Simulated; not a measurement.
**SiC (P6_3mc):Li_Si, thermodynamic levels from a 108-atom cell**

Aim: at which Fermi levels does Li_Si in SiC (P6_3mc) change its charge? The model is a cell of 108 host atoms with 1 Si taken out and 1 Li put in.

Method: place-levels on r2SCAN runs: charge-transition levels and formation energies with image-charge correction and potential alignment at the atomic sites; PAW set soft_1.

Experimental background.

For SiC, 6H (bulk crystal, literature), “Charge spill-out and work function of few-layer graphene on SiC(0001)” (2018, arxiv:1806.04908) quotes earlier work: band gap (indirect gap, experimental literature value) 3.03 eV [Literature value cited in passing in the theory part; temperature and measurement method …].

Report form: the programs' logs are mostly left out.

## 1. The starting structure

The cell holds 108 atoms: 53 Si, 54 C and 1 Li. Cell: a = 9.236 Å, b = 9.236 Å, c = 15.108 Å, α = 90.0°, β = 90.0°, γ = 120.0°. It derives from SiC (space group P6_3mc). Nearest the centre at fractional (0.667, 0.667, 0.500): Li101 at 0.00 Å, C71 at 1.89 Å, C107 at 1.89 Å, C59 at 1.89 Å, C104 at 1.89 Å, Si77 at 3.08 Å, Si53 at 3.08 Å, Si5 at 3.08 Å.

The host's dielectric constants go in as inputs: (7.09, 7.09, 7.35) for the electrons alone, (10.43, 10.43, 10.95) with the ions, computed on the host (DFPT, PBEsol, on the r2SCAN cell), and a cell off the functional's own equilibrium shifts the ionic part.

The cell's shortest repeat is 9.2 Å.

## 2. Charge states

A transition level is the Fermi level at which two charge states cost the same, so each charge needs its own total energy, at its own relaxed structure.

Each atom starts 0.05 Å or so off its site in a random direction: a symmetric start keeps its symmetry, and would miss off-centre moves and Jahn–Teller distortions. Forces are taken at one point at (¼, ¼, ¼). The cell holds 2 electrons more than the neutral one, with a uniform background that keeps it neutral on the whole. The electron count is odd, so at least one spin is unpaired; this run locks the moment at 1 μB.

The sampling was tested on the host first: at the k-points planned (1x1x1 shifted 0.25 0.25 0.25) its energy lies -0.041 eV an atom from the dense-mesh value, a large miss, so this sampling is coarse for the host.

One of the inputs; charge, spin and start change from state to state.

Input file qm2_M1.relax/input.yaml:

```yaml
crystal:
  lattice:
    - [9.23599493, 0.0, 0.0]
    - [-4.61799746, 7.99860624, 0.0]
    - [0.0, 0.0, 15.1078644]
  atoms:
    - { symbol: Si, position: [0.11111111, 0.22222222, 0.8329854] }
    - { symbol: Si, position: [0.22222222, 0.11111111, 0.3329854] }
[... 2 atom lines left out ...]
    - { symbol: Si, position: [0.0, 0.0, 0.49972248] }
[... 17 atom lines left out ...]
    - { symbol: C, position: [0.22222222, 0.44444444, 0.54152848] }
[... 5 atom lines left out ...]
    - { symbol: Si, position: [0.0, 0.66666667, 0.49972248] }
[... 20 atom lines left out ...]
    - { symbol: Si, position: [0.55555556, 0.44444444, 0.3329854] }
    - { symbol: Si, position: [0.55555556, 0.44444444, 0.66650102] }
[... 1 atom line left out ...]
    - { symbol: Si, position: [0.33333333, 0.33333333, 0.49972248] }
[... 5 atom lines left out ...]
    - { symbol: C, position: [0.55555556, 0.44444444, 0.54152848] }
[... 2 atom lines left out ...]
    - { symbol: Si, position: [0.55555556, 0.77777778, 0.3329854] }
    - { symbol: Si, position: [0.55555556, 0.77777778, 0.66650102] }
[... 1 atom line left out ...]
    - { symbol: Si, position: [0.33333333, 0.66666667, 0.49972248] }
[... 5 atom lines left out ...]
    - { symbol: C, position: [0.55555556, 0.77777778, 0.54152848] }
[... 5 atom lines left out ...]
    - { symbol: Si, position: [0.66666667, 0.0, 0.49972248] }
[... 5 atom lines left out ...]
    - { symbol: C, position: [0.88888889, 0.11111111, 0.54152848] }
[... 5 atom lines left out ...]
    - { symbol: Si, position: [0.66666667, 0.33333333, 0.49972248] }
[... 5 atom lines left out ...]
    - { symbol: C, position: [0.88888889, 0.44444444, 0.54152848] }
[... 2 atom lines left out ...]
    - { symbol: Si, position: [0.88888889, 0.77777778, 0.3329854] }
    - { symbol: Si, position: [0.88888889, 0.77777778, 0.66650102] }
[... 1 atom line left out ...]
    - { symbol: Li, position: [0.66666667, 0.66666667, 0.49972248] }
[... 2 atom lines left out ...]
    - { symbol: C, position: [0.66666667, 0.66666667, 0.37436694] }
[... 2 atom lines left out ...]
    - { symbol: C, position: [0.88888889, 0.77777778, 0.54152848] }
    - { symbol: C, position: [0.77777778, 0.88888889, 0.04152848] }
  host:
    repeats: [3, 3, 1]
    atoms:
      - { symbol: Si, position: [0.33333333, 0.66666667, 0.8329854] }
      - { symbol: Si, position: [0.66666667, 0.33333333, 0.3329854] }
      # ... 10 more atoms of the perfect host
total_charge: -2
basis:
  ecutwfc: 500
  xc_grid: 2
hamiltonian:
  xc: r2scan
  pseudopotentials: { kind: paw, paw: { folder: soft_1 } }
kpoints:
  mp_grid: { grid: [1, 1, 1], shift: [0.25, 0.25, 0.25] }
magnetization:
  spin_polarized: true
  initial_magnetization: 1
  spin_locking: { lock_magnetization: hard }
scf:
  occupations: { method: fixed }
  max_iter: 60
output:
  forces: true
  charged_corrections:
    epsilon: [7.09, 7.09, 7.35]
    static_epsilon: [10.43, 10.43, 10.95]
    defect_position: [0.666667, 0.666667, 0.499722]
relax:
  f_tol: 0.02
  max_steps: 80
  random_displacement: { amplitude: 0.05, seed: 141 }
checkpoint:
  write: "../qm2_M1.relax.run"
  compress: false
  write_wavefunctions: true
  write_every: 100000
```

Command:

```sh
$ dft run input.yaml --threads 4 --pin off --max-ram 15073MiB --backend cpu --events-out ev --progress --plain --runs-dir out
```

Defect states can disperse in a cell of this size, so the energy is taken again at a 2×2×2 shifted mesh, on the relaxed structure.

The run of this state that the levels use, under r2SCAN:

Input file qm2_M1.point/input.yaml:

```yaml
crystal:
  checkpoint: "../qm2_M1.relax.run"
  host: checkpoint
total_charge: -2
basis:
  ecutwfc: 500
  xc_grid: 2
hamiltonian:
  xc: r2scan
  pseudopotentials: { kind: paw, paw: { folder: soft_1 } }
kpoints:
  mp_grid: { grid: [2, 2, 2], shift: [0.5, 0.5, 0.5] }
magnetization:
  spin_polarized: true
  initial_magnetization: 1
  spin_locking: { lock_magnetization: hard }
scf:
  occupations: { method: fermi_dirac, width: 0.01 }
  max_iter: 60
output:
  forces: true
  eigenvalues: true
  charged_corrections:
    epsilon: [7.09, 7.09, 7.35]
    static_epsilon: [10.43, 10.43, 10.95]
    defect_position: [0.666667, 0.666667, 0.499722]
  eigenstates: { localisation: true }
  populations: true
  efg: {}
  band_densities: [{ bands: [v1, v1] }, { bands: [c1, c1] }]
  write_density: true
  write_potential: true
  volumetric_format: npy
checkpoint:
  read: "../qm2_M1.relax.run"
  write: "../qm2_M1.point.run"
  compress: false
  write_wavefunctions: false
  write_every: 100000
```

Relaxations under r2SCAN at one point at (¼, ¼, ¼); times on 4 threads of Arm Neoverse V1, shared host:

```
charge  moment (μB)  occupations    outcome  steps  largest displacement against the far atoms (Å)     time
    −2            1        fixed  converged      6                                            0.20  9.8 min
    −1            0        fixed  converged      6                                            0.21  5.1 min
    −1            2        fixed  converged      8                                            0.20   12 min
     0            1        fixed  converged      7                                            0.24  9.6 min
     0            3        fixed  converged      8                                            0.21   11 min
    +1            0        fixed  converged      7                                            0.26  4.5 min
    +1            2        fixed  converged      7                                            0.23   11 min
```

Single points under r2SCAN at a 2×2×2 shifted mesh; times on 4 threads of Arm Neoverse V1, shared host:

```
charge  moment (μB)  occupations    outcome     time
    −2            1  fermi-dirac  converged  9.3 min
    −1            0  fermi-dirac  converged    4 min
    −1            2  fermi-dirac  converged   12 min
     0            1  fermi-dirac  converged  8.9 min
     0            3  fermi-dirac  converged  8.2 min
    +1            0  fermi-dirac  converged    4 min
    +1            2  fermi-dirac  converged    9 min
```

Distances (Å) from Li101 to the nearest atoms after relaxation with r2SCAN:

```
charge  moment (μB)      1.      2.      3.      4.       5.       6.
    −2            1  C 1.98  C 2.00  C 2.01  C 2.14  Si 2.99  Si 2.99
    −1            0  C 1.97  C 2.07  C 2.08  C 2.11  Si 3.00  Si 3.01
    −1            2  C 1.99  C 2.00  C 2.08  C 2.13  Si 3.01  Si 3.01
     0            1  C 2.03  C 2.07  C 2.10  C 2.11  Si 3.03  Si 3.04
     0            3  C 2.07  C 2.07  C 2.07  C 2.09  Si 3.04  Si 3.04
    +1            0  C 2.02  C 2.03  C 2.18  C 2.20  Si 2.96  Si 2.96
    +1            2  C 2.08  C 2.08  C 2.08  C 2.20  Si 3.00  Si 3.00
```

## 3. Placing the levels, r2SCAN

A charged cell interacts with its images and the background, and its potential has another zero than the host's. place-levels removes the first by a point-charge model, screened by the static dielectric constant since the ions have relaxed around the charge, and the second by comparing potentials at atoms far from the defect.

The host is a run of the defect-free crystal in the same cutoffs, grids and k-points, so that basis and sampling errors cancel in part in the differences. The host is run in a cell of 12 atoms on a matching mesh. Its band edges are searched through the zone by a band path, so the gap is smaller than, or equal to, that on the mesh. Chemical potentials are energies per atom of Si (diamond) and Li (bcc), run with the same functional and cutoff.

Input file levels.point.yaml:

```yaml
host:
  run: host.point.run
states: [qm2_M1.point.run, qm1.point.run, qm1_M2.point.run, q0_M1.point.run, q0_M3.point.run, qp1.point.run, qp1_M2.point.run]
geometry_from:
  qm2_M1.point.run: qm2_M1.relax.run
  qm1.point.run: qm1.relax.run
  qm1_M2.point.run: qm1_M2.relax.run
  q0_M1.point.run: q0_M1.relax.run
  q0_M3.point.run: q0_M3.relax.run
  qp1.point.run: qp1.relax.run
  qp1_M2.point.run: qp1_M2.relax.run
  host.point.run: host.relax.run
chemical_potentials:
  Si:
    energy: -639.06578
    dataset: <sha256 of the dataset>
  Li:
    energy: -205.132397
    dataset: <sha256 of the dataset>
epsilon: [7.09, 7.09, 7.35]
static_epsilon: [10.43, 10.43, 10.95]
vertical:
  - { from: qm2_M1.point.run, to: qm2_M1.point_neutral.run }
  - { from: qm1.point.run, to: qm1.point_neutral.run }
  - { from: qm1_M2.point.run, to: qm1_M2.point_neutral.run }
  - { from: qp1.point.run, to: qp1.point_neutral.run }
  - { from: qp1_M2.point.run, to: qp1_M2.point_neutral.run }
```

Command:

```sh
$ dft place-levels levels.point.yaml -- --threads 4 --pin off --max-ram 15073MiB
```

Run time: 1.1 s. Hardware: 4 threads of Arm Neoverse V1, shared host.

Levels between the charges placed, in eV above the valence top:

```
        gap (eV)  (+1/0)  (0/−1)  (−1/−2)
r2SCAN      2.37   -0.02    0.80     1.31
```

Corrections by state:

```
charge  moment (μB)  image terms and alignment (eV)  band filling (eV)                                  ε used  over the lowest of its charge, as the program ranks them, band filling apart (eV)
    +1          2.0                           0.008                  -  principal values (10.43, 10.43, 10.95)                                                                              0.000
     0          3.0                           0.000                  -                                       -                                                                              0.000
    −1          2.0                           0.291                  -  principal values (10.43, 10.43, 10.95)                                                                              0.000
    −2          1.0                           0.886                  -  principal values (10.43, 10.43, 10.95)                                                                              0.000
    +1          0.0                          -0.030                  -  principal values (10.43, 10.43, 10.95)                                                                              0.356
     0          1.0                           0.000                  -                                       -                                                                              0.067
    −1          0.0                           0.342                  -  principal values (10.43, 10.43, 10.95)                                                                              0.320
```

The charged structures listed were also run neutral, and place-levels reads from each pair, by the potential or the spins, how wide the charge is by which they differ; that can be the carrier of either run.

```
charge  rms radius (Å)  spread where it is widest against the cell (Å)  wide from (Å)  reading
    +1             2.6                                            1.41           1.39     wide
    −1             2.6                                            1.58           1.39     wide
    −2             2.9                                            1.66           1.39     wide
```

The neutral runs of these pairs need not share the spin of the lowest neutral state, and very wide values only mean spread over the cell.

From the program's caveats on the states, each cut to its opening words:

- charge +1 (2 μB): it parts from the run at its places by a charge that spreads by about 1.4 Å along one vector (1.4 Å or more is wide), by its potential at epsilon [7.09, 7.09, [...]
- charge +1 (2 μB), 0 (3 μB), −1 (2 μB), −2 (1 μB), 0 (1 μB): flagged: stability check not made
- charge −1 (2 μB): it parts from the run at its places by a charge that spreads by about 1.6 Å along one vector (1.4 Å or more is wide), by its potential at epsilon [7.09, 7.09, [...]
- charge −1 (2 μB): the host's ions (past the first shell or, of a walk that freed a part, those that it held) aren't shown at rest: they stand up to 0.035 Å off their sites, 0.65 [...]
- charge −1 (2 μB): its sublattices stand up to 0.0086 Å off the host's, which by the two runs' forces adds about +0.01 eV to its energy against the host's, and moves the band [...]
- charge −2 (1 μB): it parts from the run at its places by a charge that spreads by about 1.7 Å along one vector (1.4 Å or more is wide), by its potential at epsilon [7.09, 7.09, [...]
- charge +1: it parts from the run at its places by a charge that spreads by about 2.8 Å along one vector (1.4 Å or more is wide), by its potential at epsilon [7.09, 7.09, [...]
- charge +1: the host's ions (past the first shell or, of a walk that freed a part, those that it held) aren't shown at rest: they stand up to 0.041 Å off their sites, 0.68 [...]
- charge −1: the host's ions (past the first shell or, of a walk that freed a part, those that it held) aren't shown at rest: they stand up to 0.046 Å off their sites, 0.69 [...]

Chemical potentials of the elements' reference phases, run alike. Formation energies (elemental references), with the Fermi level at the valence top and at the conduction bottom (gap 2.37 eV):

```
charge  at valence top (eV)  at conduction bottom (eV)  correction included (eV)
    +1                 5.50                       7.87                      0.01
     0                 5.48                       5.48                      0.00
    −1                 6.28                       3.91                      0.29
    −2                 7.58                       2.85                      0.89
```

```csv
Fermi level (eV),lowest formation energy (eV)
0.00,5.48
0.22,5.48
0.43,5.48
0.65,5.48
0.86,5.42
1.08,5.20
1.29,4.98
1.51,4.57
1.72,4.14
1.94,3.71
2.15,3.28
2.37,2.85
```

## 4. The same at the relaxations' own k-points

The relaxations' own energies give the levels at their sampling, for comparison.

Input file levels.relax_mesh.yaml:

```yaml
host:
  run: host.relax.run
states: [qm2_M1.relax.run, qm1.relax.run, qm1_M2.relax.run, q0_M1.relax.run, q0_M3.relax.run, qp1.relax.run, qp1_M2.relax.run]
chemical_potentials:
  Si:
    energy: -639.06578
    dataset: <sha256 of the dataset>
  Li:
    energy: -205.132397
    dataset: <sha256 of the dataset>
```

Command:

```sh
$ dft place-levels levels.relax_mesh.yaml -- --threads 4 --pin off --max-ram 15073MiB
```

It took 0.32 s on 4 threads.

Levels between neighbouring charges, in eV above the valence top:

```
                        gap (eV)  (+1/0)  (0/−1)  (−1/−2)
one point at (¼, ¼, ¼)      2.38    0.05    0.59     1.26
  a 2×2×2 shifted mesh      2.37   -0.02    0.80     1.31
```

Going from one point at (¼, ¼, ¼) to a 2×2×2 shifted mesh moves the levels that carry no band-filling term by up to 0.21 eV and formation energies against the elements by up to 0.36 eV.

## 5. Outcome

| Quantity | Value |
| --- | --- |
| gap of the host | 2.37 eV (r2SCAN) |
| level (plus 1/0) | 0.02 eV below the valence top |
| level (0/minus 1) | 0.80 eV above the valence top |
| level (minus 1/minus 2) | 1.31 eV above the valence top |
| lowest of the charges placed, just above the valence top (0.02 eV) | 0 |
| lowest of the charges placed, just below the conduction bottom (0.02 eV) | −2 |
| lowest formation energy at mid-gap of the charges run, elemental references | 5.09 eV |

What this shows: Of the charges placed (−2, −1, 0 and +1), the lowest changes at 0.80 eV (0/−1) and 1.31 eV (−1/−2) above the valence top, in a gap of 2.37 eV. (+1/0) lies 0.02 eV from a band edge, less than the doubt on such levels. Charges below −2 were not placed, so these runs say nothing of levels that involve them. States placed: +1 at 2 μB and 0 μB; 0 at 3 μB and 1 μB; −1 at 2 μB and 0 μB; −2 at 1 μB. Other spin states or structures, where not listed, weren't placed. Li is taken at its element; compounds, which aren't counted here, bound the chemical potentials and would shift these formation energies. Going from one point at (¼, ¼, ¼) to a 2×2×2 shifted mesh moves the levels that carry no band-filling term by up to 0.21 eV and formation energies against the elements by up to 0.36 eV. What this leaves open: r2SCAN makes the gap too small and tends to spread out bound carriers; force components of up to 0.54 eV/Å remain in a run at the final settings.

Computed beside measured:

```
                             quantity  measured           r2SCAN
band gap (least gap of the host) (eV)      3.03  2.37 (-0.66 eV)
```

Measured values from arxiv:1806.04908 (2018).

**Verdict.** The band gap is off by -0.66 eV: a clear miss. Local and semilocal functionals usually give gaps below the measured ones. Zero-point and thermal motion shift the measured gap.

[Logs are printed without paths, hosts, clocks, repeated set-up lines and the standing remarks that a program may print on its own settings, such as how far it seeks lower states.]

[Hosts, paths, dates, database ids (printed as entryN), source tags and the programs' standing remarks are cut or masked in the printed files.]

[Where a table of states has a column of steps, it counts the stored structures, which are thinned; the runs took as many ionic steps or more.]

[A defect's name tells the site on which it was built; relaxed atoms can leave that site.]

[For some hosts the program warned that the k-mesh of the response run may be too coarse for force constants and the static dielectric constant; such warnings are not shown here.]
